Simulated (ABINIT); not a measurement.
## A GW run on Na3P (P6_3/mmc) in ABINIT, with inputs changed

A base run on Na3P (P6_3/mmc), then changed inputs.

Program: ABINIT 10.8.3. Level of theory: LDA and many-body steps on it, plane waves. Results are calculated unless marked as measured.

## 1. Starting point

It takes space group P6_3/mmc (No. 194, hexagonal). Conventional cell: a = 4.980 Å, b = 4.980 Å, c = 8.797 Å, α = 90.00°, β = 90.00°, γ = 120.00°. Nearest to Na lie 3 P at 2.88 Å and 6 Na at 3.23 Å. Nearest to Na lie 4 P at 2.93 to 3.23 Å and 7 Na at 2.94 to 3.23 Å. P has 11 Na at 2.88 to 3.23 Å nearest. Farther neighbours are not listed.

The cell and positions come from the Crystallography Open Database and are kept as given unless a step says otherwise.

## 2. Screening, 3×3×1 mesh, 95 bands, screening to 87.1 eV

This step: ABINIT 10.8.3; RPA screening on LDA, plane waves, norm-conserving pseudopotentials.

The RPA dielectric matrix is built and inverted for each q.

run.abi

```
acell 3*1.0 Angstrom
rprim 
  4.979999999973 0.000000000006 0.000000000000
  -2.489999999992 4.312806510820 0.000000000000
  0.000000000000 0.000000000000 8.797000000000
ntypat 2
znucl 11 15
natom 8
typat 1 1 1 1 1 1 2 2
xred 
  0.000000000000 0.000000000000 0.250000000000
  0.000000000000 0.000000000000 0.750000000000
  0.333333333333 0.666666666667 0.583000000000
  0.666666666667 0.333333333333 0.083000000000
  0.333333333333 0.666666666667 0.917000000000
  0.666666666667 0.333333333333 0.417000000000
  0.333333333333 0.666666666667 0.250000000000
  0.666666666667 0.333333333333 0.750000000000
pp_dirpath "pseudos"
pseudos "Na.upf, P.upf"
ecut 38
ngkpt 3 3 1
nshiftk 1
shiftk 0 0 0
kptopt 1
chksymbreak 0
istwfk *1
occopt 1
irdwfk 1
optdriver 3
nband 95
ecuteps 3.2
inclvkb 2
awtr 1
symchi 1
indata_prefix "in"
outdata_prefix "out"
tmpdata_prefix "tmp"
```

Launch:

```sh
$ OMP_NUM_THREADS=1 mpirun -n 4 abinit run.abi > log
```

The program printed:

```text
.Version 10.8.3 of ABINIT. v10.8.2 released Aug 2026.

 Symmetries : space group P6_3/m m c (#194); Bravais hP (primitive hexag.)
[... echo of the input left out ...]
== DATASET  1 ==================================================================
-   mpi_nproc: 4, omp_nthreads: 1 (-1 if OMP is not activated)

--- !DatasetInfo
iteration_state: {dtset: 1, }
dimensions: {natom: 8, nkpt: 3, mband: 95, nsppol: 1, nspinor: 1, nspden: 1, mpw: 14295, }
cutoff_energies: {ecut:  38.0, pawecutdg:  -1.0, }
electrons: {nelect:   6.40000000E+01, charge:   0.00000000E+00, occopt:   1.00000000E+00, tsmear:   1.00000000E-02, }

 SCREENING: Calculation of the susceptibility and dielectric matrices

 Based on a program developped by R.W. Godby, V. Olevano, G. Onida, and L. Reining.
 Incorporated in ABINIT by V. Olevano, G.-M. Rignanese, and M. Torrent.
.Using double precision arithmetic ; gwpc =  8

[... cell and pseudopotentials left out ...]
--------------------------------------------------------------------------------

 ==== K-mesh for the wavefunctions ====
 Number of points in the irreducible wedge :     3
[... list of points left out ...]
 Together with 24 symmetry operations and time-reversal symmetry
 yields     9 points in the full Brillouin Zone.

 ==== Q-mesh for the screening function ====
 Number of points in the irreducible wedge :     3
[... list of points left out ...]
 Together with 24 symmetry operations and time-reversal symmetry
 yields     9 points in the full Brillouin Zone.

 setmesh: FFT mesh size selected  =    30x   30x   60
          total number of points  =        54000

 vcoul_init : cutoff-mode = AUXILIARY_FUNCTION
 q-points for optical limit:   1
     1)      0.000010    0.000020    0.000030

- screening: taking advantage of time-reversal symmetry
- Maximum band index for partially occupied states nbvw = 32
- Remaining bands to be divided among processors   nbcw = 63
- Number of bands treated by each node ~15

 Number of electrons calculated from density =   64.0000; Expected =   64.0000
 average of density, n =  0.050195
 r_s =    1.6817
 omega_plasma =   21.6115 [eV]

 calculating chi0 at frequencies [eV] :
  1    0.000000E+00    0.000000E+00
  2    0.000000E+00    2.161152E+01

--------------------------------------------------------------------------------
  q-point number  1        q = ( 0.000000, 0.000000, 0.000000) [r.l.u.]
--------------------------------------------------------------------------------
[... chi0 elements left out ...]
 For q-point:  0.000010 0.000020 0.000030
  dielectric constant = 211.3223
  dielectric constant without local fields = 241.8726

  Average fulfillment of the sum rule on Im[epsilon] for q-point    1 :     25.62  [%]
[... wings left out ...]
  q-point number  2        q = ( 0.333333, 0.000000, 0.000000) [r.l.u.]
--------------------------------------------------------------------------------
[... chi0 elements left out ...]
  Average fulfillment of the sum rule on Im[epsilon] for q-point    2 :     27.68  [%]

 [... 1 further q-points ...]
```

Elapsed: 42 s, on 4 MPI ranks of Arm Neoverse N1, shared host; peak memory 1.5 GiB.

This step gave:

| Item | Value |
| --- | --- |
| ε∞ with local fields, on this mesh, along the program's q direction | 211.3 |
| the same without local fields | 241.9 |
| plasma frequency | 21.61 eV |
| plane waves in the screening matrix | 337 |

Local fields lower ε∞ by 13 %. The value itself is an artefact of the mesh, where one narrow direct gap carries too much weight.

## 3. Base

The self-energy is evaluated for the states that the input lists, and the levels follow from it, in one-shot runs by the linearised quasiparticle equation.

This step: G0W0 on LDA, plane waves, norm-conserving pseudopotentials.

run.abi, as its differences from that of step 2:

```diff
@@ -29,8 +29,15 @@
 irdwfk 1
-optdriver 3
+optdriver 4
 nband 95
+gwcalctyp 0
+ecutsigx 38
+symsigma 1
+nkptgw 1
+kptgw 
+  0.0000000000 0.0000000000 0.0000000000
+bdgw 
+  31 34
 ecuteps 3.2
-inclvkb 2
-awtr 1
-symchi 1
+irdscr 1
+ppmodel 1
 indata_prefix "in"
```

The program printed:

```text
.Version 10.8.3 of ABINIT. v10.8.2 released Aug 2026.

 Symmetries : space group P6_3/m m c (#194); Bravais hP (primitive hexag.)
[... echo of the input left out ...]
== DATASET  1 ==================================================================
-   mpi_nproc: 4, omp_nthreads: 1 (-1 if OMP is not activated)

--- !DatasetInfo
iteration_state: {dtset: 1, }
dimensions: {natom: 8, nkpt: 3, mband: 95, nsppol: 1, nspinor: 1, nspden: 1, mpw: 14295, }
cutoff_energies: {ecut:  38.0, pawecutdg:  -1.0, }
electrons: {nelect:   6.40000000E+01, charge:   0.00000000E+00, occopt:   1.00000000E+00, tsmear:   1.00000000E-02, }

 SIGMA: Calculation of the GW corrections

 Based on a program developped by R.W. Godby, V. Olevano, G. Onida, and L. Reining.
 Incorporated in ABINIT by V. Olevano, G.-M. Rignanese, and M. Torrent.
.Using double precision arithmetic ; gwpc =  8

[... cell and pseudopotentials left out ...]
--------------------------------------------------------------------------------

 ==== K-mesh for the wavefunctions ====
 Number of points in the irreducible wedge :     3
[... list of points left out ...]
 Together with 24 symmetry operations and time-reversal symmetry
 yields     9 points in the full Brillouin Zone.

 ==== Q-mesh for screening function ====
 Number of points in the irreducible wedge :     3
[... list of points left out ...]
 Together with 24 symmetry operations and time-reversal symmetry
 yields     9 points in the full Brillouin Zone.

 vcoul_init : cutoff-mode = AUXILIARY_FUNCTION
 q-points for optical limit:   1
     1)      0.000010    0.000020    0.000030
 setmesh: FFT mesh size selected  =    45x   45x   96
          total number of points  =       194400

 Number of electrons calculated from density =   64.0000; Expected =   64.0000
 average of density, n =  0.050195
 r_s =    1.6817
 omega_plasma =   21.6115 [eV]

 === KS Band Gaps ===
  >>>> For spin  1
   Minimum direct gap =   0.3292 [eV], located at k-point      :   0.0000  0.0000  0.0000
   Fundamental gap    =   0.3292 [eV], Top of valence bands at :   0.0000  0.0000  0.0000
                                       Bottom of conduction at :   0.0000  0.0000  0.0000
 SIGMA fundamental parameters:
 PLASMON POLE MODEL  1
 number of plane-waves for SigmaX                14285
 number of plane-waves for SigmaC and W            337
 number of plane-waves for wavefunctions         14285
 number of bands                                    95
 number of independent spin polarizations            1
 number of spinorial components                      1
 number of k-points in IBZ                           3
 number of q-points in IBZ                           3
 number of symmetry operations                      24
 number of k-points in BZ                            9
 number of q-points in BZ                            9
 number of frequencies for dSigma/dE                 9
 frequency step for dSigma/dE [eV]                0.25
 number of omega for Sigma on real axis              0
 max omega for Sigma on real axis  [eV]           0.00
 zcut for avoiding poles [eV]                     0.10

 EPSILON^-1 parameters (SCR file):
 dimension of the eps^-1 matrix on file            337
 dimension of the eps^-1 matrix used               337
 number of plane-waves for wavefunctions         14285
 number of bands                                    95
 number of q-points in IBZ                           3
 number of frequencies                               2
 number of real frequencies                          1
 number of imag frequencies                          1

 matrix elements of self-energy operator (all in [eV])

 Perturbative Calculation

--- !SelfEnergy_ee
iteration_state: {dtset: 1, }
kpoint     : [   0.000,    0.000,    0.000, ]
spin       : 1
KS_gap     :    0.329
QP_gap     :    0.796
Delta_QP_KS:    0.467
data: !SigmaeeData |
     Band     E0 <VxcDFT>   SigX SigC(E0)      Z dSigC/dE  Sig(E)    E-E0       E
       31   1.365 -10.568 -12.734   2.154   0.724  -0.381 -10.577  -0.008   1.357
       32   1.365 -10.568 -12.734   2.154   0.724  -0.381 -10.577  -0.008   1.357
       33   1.694  -7.999  -4.568  -2.829   0.761  -0.314  -7.541   0.458   2.153
       34   3.649  -8.837  -4.689  -3.218   0.763  -0.311  -8.127   0.710   4.359

== END DATASET(S) ==============================================================
================================================================================

 -outvars: echo values of variables after computation  --------
           etotal      0.0000000000E+00
            nband          95
             nkpt           3
          spgroup         194
 [... the other variables as echoed above ...]

 Calculation completed.
```

The job ended after 8.7 s (4 MPI ranks; peak memory 1.1 GiB; 34 s of CPU time).

Numbers from this step:

```
G0W0 gap on the points computed              : 0.796 eV
starting gap on the mesh                     : 0.3293 eV
k of the valence top                         : 0, 0, 0
k of the conduction bottom                   : 0, 0, 0
Z at the valence top                         : 0.724
Z at the conduction bottom                   : 0.761
least direct G0W0 gap on the computed points : 0.796 eV
```

The gap on the mesh goes from 0.33 eV to 0.80 eV, a correction of +0.47 eV.

## 4. Scissors in G

run.abi, as its differences from that of step 3:

```diff
@@ -42,2 +42,3 @@
 ppmodel 1
+mbpt_sciss 1.0 eV
 indata_prefix "in"
```

The program printed:

```text
.Version 10.8.3 of ABINIT. v10.8.2 released Aug 2026.

 Symmetries : space group P6_3/m m c (#194); Bravais hP (primitive hexag.)
[... echo of the input left out ...]
== DATASET  1 ==================================================================
-   mpi_nproc: 4, omp_nthreads: 1 (-1 if OMP is not activated)

--- !DatasetInfo
iteration_state: {dtset: 1, }
dimensions: {natom: 8, nkpt: 3, mband: 95, nsppol: 1, nspinor: 1, nspden: 1, mpw: 14295, }
cutoff_energies: {ecut:  38.0, pawecutdg:  -1.0, }
electrons: {nelect:   6.40000000E+01, charge:   0.00000000E+00, occopt:   1.00000000E+00, tsmear:   1.00000000E-02, }

 SIGMA: Calculation of the GW corrections

 Based on a program developped by R.W. Godby, V. Olevano, G. Onida, and L. Reining.
 Incorporated in ABINIT by V. Olevano, G.-M. Rignanese, and M. Torrent.
.Using double precision arithmetic ; gwpc =  8

[... cell and pseudopotentials left out ...]
--------------------------------------------------------------------------------

 ==== K-mesh for the wavefunctions ====
 Number of points in the irreducible wedge :     3
[... list of points left out ...]
 Together with 24 symmetry operations and time-reversal symmetry
 yields     9 points in the full Brillouin Zone.

 ==== Q-mesh for screening function ====
 Number of points in the irreducible wedge :     3
[... list of points left out ...]
 Together with 24 symmetry operations and time-reversal symmetry
 yields     9 points in the full Brillouin Zone.

 vcoul_init : cutoff-mode = AUXILIARY_FUNCTION
 q-points for optical limit:   1
     1)      0.000010    0.000020    0.000030
 setmesh: FFT mesh size selected  =    45x   45x   96
          total number of points  =       194400

 Number of electrons calculated from density =   64.0000; Expected =   64.0000
[...]
number of q-points in IBZ                           3
 number of symmetry operations                      24
 number of k-points in BZ                            9
 number of q-points in BZ                            9
 number of frequencies for dSigma/dE                 9
 frequency step for dSigma/dE [eV]                0.25
 number of omega for Sigma on real axis              0
 max omega for Sigma on real axis  [eV]           0.00
 zcut for avoiding poles [eV]                     0.10
 scissor energy [eV]                              1.00

 EPSILON^-1 parameters (SCR file):
 dimension of the eps^-1 matrix on file            337
 dimension of the eps^-1 matrix used               337
 number of plane-waves for wavefunctions         14285
 number of bands                                    95
 number of q-points in IBZ                           3
 number of frequencies                               2
 number of real frequencies                          1
 number of imag frequencies                          1

 matrix elements of self-energy operator (all in [eV])

 Perturbative Calculation

--- !SelfEnergy_ee
iteration_state: {dtset: 1, }
kpoint     : [   0.000,    0.000,    0.000, ]
spin       : 1
KS_gap     :    0.329
QP_gap     :    0.936
Delta_QP_KS:    0.607
data: !SigmaeeData |
     Band     E0 <VxcDFT>   SigX SigC(E0)      Z dSigC/dE  Sig(E)    E-E0       E
       31   1.365 -10.568 -12.734   2.232   0.728  -0.374 -10.520   0.049   1.414
       32   1.365 -10.568 -12.734   2.232   0.728  -0.374 -10.520   0.049   1.414
       33   1.694  -7.999  -4.568  -2.882   0.765  -0.307  -7.344   0.655   2.350
       34   3.649  -8.837  -4.689  -3.255   0.765  -0.307  -7.918   0.919   4.568

== END DATASET(S) ==============================================================
================================================================================

 -outvars: echo values of variables after computation  --------
           etotal      0.0000000000E+00
            nband          95
             nkpt           3
          spgroup         194
 [... the other variables as echoed above ...]

 Calculation completed.
```

Wall time 8.7 s (4 MPI ranks); peak memory 1.1 GiB; 34 s of CPU time.

This step gave:

* G0W0 gap on the points computed: 0.9360 eV
* starting gap on the mesh: 0.3293 eV
* k of the valence top: 0, 0, 0
* k of the conduction bottom: 0, 0, 0
* Z at the valence top: 0.728
* Z at the conduction bottom: 0.765
* least direct G0W0 gap on the computed points: 0.9360 eV

## 5. Fewer bands in the self-energy

run.abi, as its differences from that of step 4:

```diff
@@ -30,3 +30,3 @@
 optdriver 4
-nband 95
+nband 38
 gwcalctyp 0
@@ -42,3 +42,2 @@
 ppmodel 1
-mbpt_sciss 1.0 eV
 indata_prefix "in"
```

The program printed:

```text
.Version 10.8.3 of ABINIT. v10.8.2 released Aug 2026.

 Symmetries : space group P6_3/m m c (#194); Bravais hP (primitive hexag.)
[... echo of the input left out ...]
== DATASET  1 ==================================================================
-   mpi_nproc: 4, omp_nthreads: 1 (-1 if OMP is not activated)

--- !DatasetInfo
iteration_state: {dtset: 1, }
dimensions: {natom: 8, nkpt: 3, mband: 38, nsppol: 1, nspinor: 1, nspden: 1, mpw: 14295, }
cutoff_energies: {ecut:  38.0, pawecutdg:  -1.0, }
electrons: {nelect:   6.40000000E+01, charge:   0.00000000E+00, occopt:   1.00000000E+00, tsmear:   1.00000000E-02, }

 SIGMA: Calculation of the GW corrections

 Based on a program developped by R.W. Godby, V. Olevano, G. Onida, and L. Reining.
 Incorporated in ABINIT by V. Olevano, G.-M. Rignanese, and M. Torrent.
.Using double precision arithmetic ; gwpc =  8

[... cell and pseudopotentials left out ...]
--------------------------------------------------------------------------------

 ==== K-mesh for the wavefunctions ====
 Number of points in the irreducible wedge :     3
[... list of points left out ...]
 Together with 24 symmetry operations and time-reversal symmetry
 yields     9 points in the full Brillouin Zone.

 ==== Q-mesh for screening function ====
 Number of points in the irreducible wedge :     3
[... list of points left out ...]
 Together with 24 symmetry operations and time-reversal symmetry
 yields     9 points in the full Brillouin Zone.

 vcoul_init : cutoff-mode = AUXILIARY_FUNCTION
 q-points for optical limit:   1
     1)      0.000010    0.000020    0.000030
 setmesh: FFT mesh size selected  =    45x   45x   96
          total number of points  =       194400

 Number of electrons calculated from density =   64.0000; Expected =   64.0000
[...]
number of k-points in IBZ                           3
 number of q-points in IBZ                           3
 number of symmetry operations                      24
 number of k-points in BZ                            9
 number of q-points in BZ                            9
 number of frequencies for dSigma/dE                 9
 frequency step for dSigma/dE [eV]                0.25
 number of omega for Sigma on real axis              0
 max omega for Sigma on real axis  [eV]           0.00
 zcut for avoiding poles [eV]                     0.10

 EPSILON^-1 parameters (SCR file):
 dimension of the eps^-1 matrix on file            337
 dimension of the eps^-1 matrix used               337
 number of plane-waves for wavefunctions         14285
 number of bands                                    95
 number of q-points in IBZ                           3
 number of frequencies                               2
 number of real frequencies                          1
 number of imag frequencies                          1

 matrix elements of self-energy operator (all in [eV])

 Perturbative Calculation

--- !SelfEnergy_ee
iteration_state: {dtset: 1, }
kpoint     : [   0.000,    0.000,    0.000, ]
spin       : 1
KS_gap     :    0.329
QP_gap     :    0.452
Delta_QP_KS:    0.123
data: !SigmaeeData |
     Band     E0 <VxcDFT>   SigX SigC(E0)      Z dSigC/dE  Sig(E)    E-E0       E
       31   1.365 -10.568 -12.734   3.656   0.756  -0.324  -9.442   1.126   2.492
       32   1.365 -10.568 -12.734   3.656   0.756  -0.324  -9.442   1.126   2.492
       33   1.694  -7.999  -4.568  -1.843   0.787  -0.271  -6.750   1.249   2.943
       34   3.649  -8.837  -4.689  -1.519   0.817  -0.224  -6.689   2.148   5.797

== END DATASET(S) ==============================================================
================================================================================

 -outvars: echo values of variables after computation  --------
           etotal      0.0000000000E+00
            nband          38
             nkpt           3
          spgroup         194
 [... the other variables as echoed above ...]

 Calculation completed.
```

Wall time 6.9 s (4 MPI ranks); peak memory 1.1 GiB.

This step gave:

```
G0W0 gap on the points computed              : 0.4510 eV
starting gap on the mesh                     : 0.3293 eV
k of the valence top                         : 0, 0, 0
k of the conduction bottom                   : 0, 0, 0
Z at the valence top                         : 0.756
Z at the conduction bottom                   : 0.787
least direct G0W0 gap on the computed points : 0.4510 eV
```

[end of part 1 of 2]

[Paths, hosts, dates, memory and timing lines, banners, echoed tables and standing remarks are left out of the program output.]

[Logs are printed without paths, hosts, clocks, repeated set-up lines and the standing remarks that a program may print on its own settings, such as how far it seeks lower states.]

[Runs of the session that timed out or met a known fault of the program may be left out.]

[Hosts, paths, dates, database ids (printed as entryN), source tags and the programs' standing remarks are cut or masked in the printed files.]

[G0W0 gaps are taken among the corrected bands and points alone; a level outside them can change the order at an edge.]

[Where the unnamed code stands beside ABINIT at settings called matched, ABINIT's density can come from a denser mesh and the files from another edition; pairs whose starting gaps differed by over 0.03 eV were left out, so agreement reads better than it is.]
